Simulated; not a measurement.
# Bi_Ga (0) in a 72-atom cell of GaN (P6_3mc), part 2 of 2

How does the lattice of GaN (P6_3mc) respond to Bi_Ga at charge 0, and which states lie at the filling edge? The model is a cell of 72 host atoms with 1 Ga taken out and 1 Bi put in.

Plane-wave PAW DFT, r2SCAN; relaxation and single points of a defect supercell.

So far: The starting structure; Relaxing the atoms, r2SCAN.

## (3) Single point on the relaxed structure

Level of this step: plane-wave PAW DFT, r2SCAN; single point of a neutral defect supercell on the structure relaxed with r2SCAN; PAW set soft_1.

Defect states can disperse in a cell of this size, so the energy is taken again at a 2×2×2 shifted mesh, on the relaxed structure. This run also reports how far each state near the gap is spread.

The sampling is now a 2×2×2 shifted mesh.

File q0.point/input.yaml:

```yaml
crystal:
  checkpoint: "../q0.relax.run"
  host: checkpoint
basis:
  ecutwfc: 500
  xc_grid: 2
hamiltonian:
  xc: r2scan
  pseudopotentials: { kind: paw, paw: { folder: soft_1 } }
kpoints:
  mp_grid: { grid: [2, 2, 2], shift: [0.5, 0.5, 0.5] }
scf:
  occupations: { method: fermi_dirac, width: 0.01 }
  max_iter: 60
output:
  forces: true
  eigenvalues: true
  charged_corrections:
    epsilon: [5.83, 5.83, 6.02]
    static_epsilon: [10.1, 10.1, 11.19]
    defect_position: [0.444444, 0.555556, 0.499553]
  eigenstates: { localisation: true }
  populations: true
  band_densities: [{ bands: [v1, v1] }, { bands: [c1, c1] }]
  write_density: true
  write_potential: true
  volumetric_format: npy
checkpoint:
  read: "../q0.relax.run"
  write: "../q0.point.run"
  compress: false
  write_wavefunctions: false
  write_every: 100000
```

Started as:

```
$ dft run input.yaml --threads 8 --pin off --max-ram 15073MiB --backend cpu --events-out ev --progress --plain --runs-dir out
```

Numbers of over 12 decimals in the logs are rounded to 6 here.

The log of the run:

```text
[...]
crystal.checkpoint: the structure is that of <dir>, a `relax` run, at its step 8: its result, under r2scan at a charge of 0 e; 72 atoms read, 0 with a starting moment; crystal.structure_sha256 for this input is
[...]
Crystal: 72 atoms, lattice volume = 818.845 Å³
Basis set: ecut = 500 eV, 20899 PW (Γ), exchange–correlation on 144×144×160 points (8 copies of the dense FFT grid, shifted against one another)
Bands: 397, of which v1, the nominal top of the filled ones, is band 325 counted from 1 (324 counted from 0)
Symmetry: 1 space group operations
[...]
k-points: 4 of 8 (time reversal used)
[...]
SCF iter   8: F=-158967.852933 eV  HF=-158967.852933 eV  |F-HF|=2.88e-9  |Δ(HF+E_count)|=   2.50e-8  Δρ=9.73e-7  dr2=5.17e-9  dr2_τ=3.16e-10  ethr=1.54e-11  ⟨swp⟩=7.5  Hψ=8522  notcnv=0
SCF 1 converged in 8 iterations: F = -158967.852933 eV  dr2 = 5.17e-9
[...]
SCF converged after 8 iterations
Free energy (F): -158967.852933 eV
[...]
Internal energy: -158967.852933 eV  (E = F + TS)
E sigma→0 (E₀):  -158967.852933 eV
Fermi energy:    12.186964 eV
[...]
--- Forces (eV/Å), atoms counted from 1 ---
  atom   1  Ga    -0.01742181    -0.00003077    -0.00111967
  atom   2  Ga    -0.04385953    -0.02268398    -0.01712437
  [... 7 atoms left out ...]
  atom  10  Ga     0.01336117    -0.00861671     0.00447160
  atom  11  N      0.06817760    -0.01593685     0.04019874
  [... 22 atoms left out ...]
  atom  34  Bi    -0.03831022     0.03324014    -0.03608980
  atom  35  N     -0.00294079    -0.00364549     0.04382244
  [... 4 atoms left out ...]
  atom  40  N      0.01643118    -0.00783308    -0.01931029
  [... 1 atom left out ...]
  atom  42  Ga     0.01370936    -0.01310666     0.00094914
  atom  43  N      0.04854810    -0.04563326     0.04426949
  [... 14 atoms left out ...]
  atom  58  Ga     0.02557693    -0.00568023     0.00553024
  [... 7 atoms left out ...]
  atom  66  Ga    -0.00590712     0.04338233    -0.01823165
  [... 6 atoms left out ...]
  max |Σ_I F_I| component: 2.94e-3 eV/Å
--- Band table (eV) ---
[...]
[... further k-points left out ...]
--- Löwdin populations: 72 sites ---
  site symbol       q [e]
     0     Ga     12.1474
     1     Ga     12.1752
  [... 7 atoms left out ...]
     9     Ga     12.1739
    10      N      5.8531
  [... 22 atoms left out ...]
    33     Bi     13.6323
    34      N      5.8546
  [... 4 atoms left out ...]
    39      N      5.8752
  [... 1 atom left out ...]
    41     Ga     12.1736
    42      N      5.8525
  [... 14 atoms left out ...]
    57     Ga     12.1745
  [... 7 atoms left out ...]
    65     Ga     12.1749
  [... 6 atoms left out ...]
  spilling = 0.001844 (of n_electrons = 650.000000)
--- Band densities, each state counted as filled ---
  window                                       electrons  max residual (eV)  cut levels
  bands: [v1, v1]                               2.000000             2.8e-9           0
  bands: [c1, c1]                               2.000000             1.7e-4           0
```

Wall time 1.8 min (8 threads of Arm Neoverse V2, shared host); peak memory 7.4 GiB.

Reading the cycles: dr2 is the Hartree energy of the density residual (eV), the measure of convergence; HF is the Harris–Foulkes estimate of the energy, which meets the free energy F at convergence.

Under r2SCAN at a 2×2×2 shifted mesh the largest force component on this structure is 0.07 eV/Å.

States next to the filling edge at the first k-point, on the run's own zero (eigenstates.tsv). The participation number counts the atoms that a state is spread over, of 72; bands count from 0.

| spin | band | energy (eV) | occupation | participation | largest share on | share |
| --- | --- | --- | --- | --- | --- | --- |
| both | 319 | 9.130 | 2.00 | 40.8 | N47 | 0.05 |
| both | 320 | 9.161 | 2.00 | 45.9 | N28 | 0.03 |
| both | 321 | 9.200 | 2.00 | 45.7 | N15 | 0.04 |
| both | 322 | 9.405 | 2.00 | 48.1 | N15 | 0.03 |
| both | 323 | 9.455 | 2.00 | 47.6 | N39 | 0.03 |
| both | 324 | 11.298 | 2.00 | 7.3 | N40 | 0.23 |
| both | 325 | 13.546 | 0.00 | 47.3 | Bi34 | 0.08 |
| both | 326 | 13.975 | 0.00 | 16.8 | Bi34 | 0.19 |
| both | 327 | 14.035 | 0.00 | 22.7 | Bi34 | 0.16 |
| both | 328 | 14.450 | 0.00 | 36.8 | Bi34 | 0.11 |
| both | 329 | 14.576 | 0.00 | 57.6 | Bi34 | 0.06 |

Under r2SCAN at the first k-point of a 2×2×2 shifted mesh, the highest filled state is spread over 7 of 72 atoms, and the lowest empty one, 2.25 eV above it, is spread over 47 of 72 atoms.

Löwdin populations of the atoms near the centre, and their excess over far atoms of the same element, which can also hold differences between inequivalent host sites (the log counts sites from 0):

| atom | distance from the centre (Å) | electrons | excess |
| --- | --- | --- | --- |
| Bi34 | 0.05 | 13.632 | - |
| N43 | 2.22 | 5.852 | 0.030 |
| N11 | 2.22 | 5.853 | 0.031 |
| N35 | 2.23 | 5.855 | 0.032 |
| N40 | 2.38 | 5.875 | 0.053 |
| Ga66 | 3.22 | 12.175 | 0.029 |
| Ga42 | 3.22 | 12.174 | 0.027 |
| Ga2 | 3.22 | 12.175 | 0.029 |

Smooth density of the highest filled band in the ac plane at fractional y = 0.556, through the centre, with atoms of Ga and N and Bi within 0.45 Å of it.

Values in Å⁻³, 13 rows by 16 columns, each cell a mean:
```
0.00 0.00 0.00 0.00 0.00 0.00 0.00 0.00 0.00 0.00 0.00 0.00 0.00 0.00 0.00 0.00
0.00 0.00 0.00 0.00 0.00 0.00 0.01 0.02 0.01 0.00 0.00 0.00 0.00 0.00 0.00 0.00
0.00 0.00 0.00 0.00 0.00 0.01 0.10 0.21 0.04 0.00 0.00 0.00 0.00 0.00 0.00 0.00
0.00 0.00 0.00 0.00 0.00 0.01 0.14 0.43 0.04 0.00 0.00 0.00 0.00 0.00 0.00 0.00
0.00 0.00 0.00 0.00 0.00 0.00 0.06 0.13 0.02 0.00 0.00 0.00 0.00 0.00 0.00 0.00
0.00 0.00 0.00 0.00 0.00 0.03 0.04 0.02 0.05 0.01 0.00 0.00 0.00 0.00 0.00 0.00
0.00 0.00 0.00 0.00 0.00 0.02 0.03 0.00 0.03 0.01 0.00 0.00 0.00 0.00 0.00 0.00
0.00 0.00 0.00 0.00 0.01 0.00 0.03 0.05 0.01 0.01 0.01 0.00 0.00 0.00 0.00 0.00
0.00 0.00 0.00 0.00 0.00 0.00 0.00 0.00 0.00 0.00 0.00 0.00 0.00 0.00 0.00 0.00
0.00 0.00 0.00 0.00 0.00 0.00 0.00 0.00 0.00 0.00 0.00 0.00 0.00 0.00 0.00 0.00
0.00 0.00 0.00 0.00 0.00 0.00 0.00 0.00 0.00 0.00 0.00 0.00 0.01 0.00 0.00 0.00
0.00 0.00 0.00 0.00 0.00 0.00 0.00 0.00 0.00 0.00 0.00 0.00 0.00 0.00 0.00 0.00
0.00 0.00 0.00 0.00 0.00 0.00 0.00 0.00 0.00 0.00 0.00 0.00 0.00 0.00 0.00 0.00
```
Columns run along a (9.5 Å), rows up along c (10.4 Å). Atoms in or near the plane, at fractional coordinates: Ga at (0.11, 0.50), N at (0.11, 0.19), Ga at (0.11, 0.00), N at (0.11, 0.69), Bi at (0.44, 0.50), N at (0.45, 0.19), Ga at (0.44, 0.00), N at (0.44, 0.73), Ga at (0.78, 0.50), N at (0.78, 0.19), Ga at (0.78, 0.00), N at (0.78, 0.69).

Smooth density of the lowest empty band in the ac plane at fractional y = 0.556, through the centre, with atoms of Ga and N and Bi within 0.45 Å of it.

Ten even steps from '0' (-0.54 × 1e-2 Å⁻³) to '9' (3.35 × 1e-2 Å⁻³), each cell a mean:
```
111111111111011111111011111
111211111111111111111211111
111111111111111111111111111
111111111111111111111111111
211111111112321111111111222
111211111137852111111211222
125741111135552111125741122
137841111112221111126962111
123421111111111222113531111
111111222221122222211111111
111122222222222332221112111
110012212223332322221011111
111111111222222221111111111
111211111122222111111111111
111111111112211111111111111
111111111111111111111111111
111111122111111121111111122
111211122111211122111111122
125531111124531111113541111
136631111136852111124752111
113321111113421111113321111
111111111111111111111111111
221111111111111111111111111
110011111110011111111011111
```
Columns run along a (9.5 Å), rows up along c (10.4 Å). Atoms in or near the plane, at fractional coordinates: Ga at (0.11, 0.50), N at (0.11, 0.19), Ga at (0.11, 0.00), N at (0.11, 0.69), Bi at (0.44, 0.50), N at (0.45, 0.19), Ga at (0.44, 0.00), N at (0.44, 0.73), Ga at (0.78, 0.50), N at (0.78, 0.19), Ga at (0.78, 0.00), N at (0.78, 0.69).

Electrostatic potential energy in the ac plane at fractional y = 0.556, through the centre, with atoms of Ga and N and Bi within 0.45 Å of it. With pseudopotentials it is smooth inside the atoms' cores, unlike the true potential.

Ten even steps from '_' (-38 eV) to '@' (38 eV), each cell a mean:
```
++**@@@@##++******++**@@@@%%++******++**%%@@%%++++****
**++++++++++********++++**++++********++++++++++******
******++****************++****************++**********
******************************************************
************++++++****++++******++++**************++++
++**++++****++++++**==....::++++++++++**++++****++++++
**==..__::++++++++**==____..++++++++**==..__::++++++++
**==____..++********++--::==**********==____..++******
**++--::==**************++************++--::==********
**++++++++**********==----==++**********++++++********
++++####++++******==..______--++****++++**##**++******
++##@@@@%%++++****--________..==****++**@@@@@@++++****
++**@@@@##++******==..______::++****++++%%@@%%++++****
**++++++++++******++--::..::==********++++++++++******
******++**************++++++**************++**********
******************************************************
**************++****************++****************++++
++**++++****++++++****++++****++++++++****++****++++++
**==..__--++++++++**==..__::++++++++++++::__::++++++++
**--____..++********==____..++********==____..++******
**++--::==**********++--::==**********++--::==********
**++++++++************++++++************++++++********
++++####**++******++++**##++++******++++**##**++******
++##@@@@%%++******++**@@@@%%++++****++**@@@@@@++++****
```
Columns run along a (9.5 Å; values clipped at the 3rd and 97th percentile), rows up along c (10.4 Å). Atoms in or near the plane, at fractional coordinates: Ga at (0.11, 0.50), N at (0.11, 0.19), Ga at (0.11, 0.00), N at (0.11, 0.69), Bi at (0.44, 0.50), N at (0.45, 0.19), Ga at (0.44, 0.00), N at (0.44, 0.73), Ga at (0.78, 0.50), N at (0.78, 0.19), Ga at (0.78, 0.00), N at (0.78, 0.69).

From the caveats of place-levels on the r2SCAN run of this state at a 2×2×2 shifted mesh, each cut to its opening words:

- charge 0: its displacements don't fall off away from the defect: farther atoms stand 0.022 Å off the host's places

## (4) Outcome

| Quantity | Value |
| --- | --- |
| charge | 0 |
| total moment | none, the run has no spin polarisation |
| energy gained in the first finished relaxation of this state as set up | 5.80 eV, from the randomly displaced start |
| largest displacement from the ideal sites | 0.43 Å |
| neighbours of Bi34 | N 2.24, N 2.24, N 2.24, N 2.33, Ga 3.22, Ga 3.22, Ga 3.22, Ga 3.22, Ga 3.23, Ga 3.23, Ga 3.24, Ga 3.24, Ga 3.24, N 3.28 Å |
| move of Bi34 off its site | 0.05 Å |
| highest filled state at the first k-point | spread over 7 of 72 atoms |
| lowest empty state at the first k-point | 2.25 eV above it, spread over 47 of 72 atoms |

In words: At charge 0 the cell relaxes by 5.80 eV from its start (a figure that depends in part on that start) in its first finished relaxation; after the last one (r2SCAN) atoms stand up to 0.43 Å from the ideal sites; at the first k-point the highest filled state is spread over 7 of 72 atoms and the lowest empty one lies 2.25 eV above it. place-levels (r2SCAN) holds charge 0 at 0 μB, and puts (+1/0) at 1.50 eV and (0/−1) at 2.81 eV (with band filling) above the valence top, with a gap of 2.35 eV. The energy fell by 5.796 eV from the randomly displaced start; against the sites as typed, N40 ends farthest off, by 0.43 Å, once the mean shift is taken out. Keep in mind: r2SCAN makes the gap too small and tends to spread out bound carriers; spin–orbit coupling, which can matter with heavy atoms, is left out.

[Logs are printed without paths, hosts, clocks, repeated set-up lines and the standing remarks that a program may print on its own settings, such as how far it seeks lower states.]

[Hosts, paths, dates, database ids (printed as entryN), source tags and the programs' standing remarks are cut or masked in the printed files.]

[A defect's name tells the site on which it was built; relaxed atoms can leave that site.]

[For some hosts the program warned that the k-mesh of the response run may be too coarse for force constants and the static dielectric constant; such warnings are not shown here.]
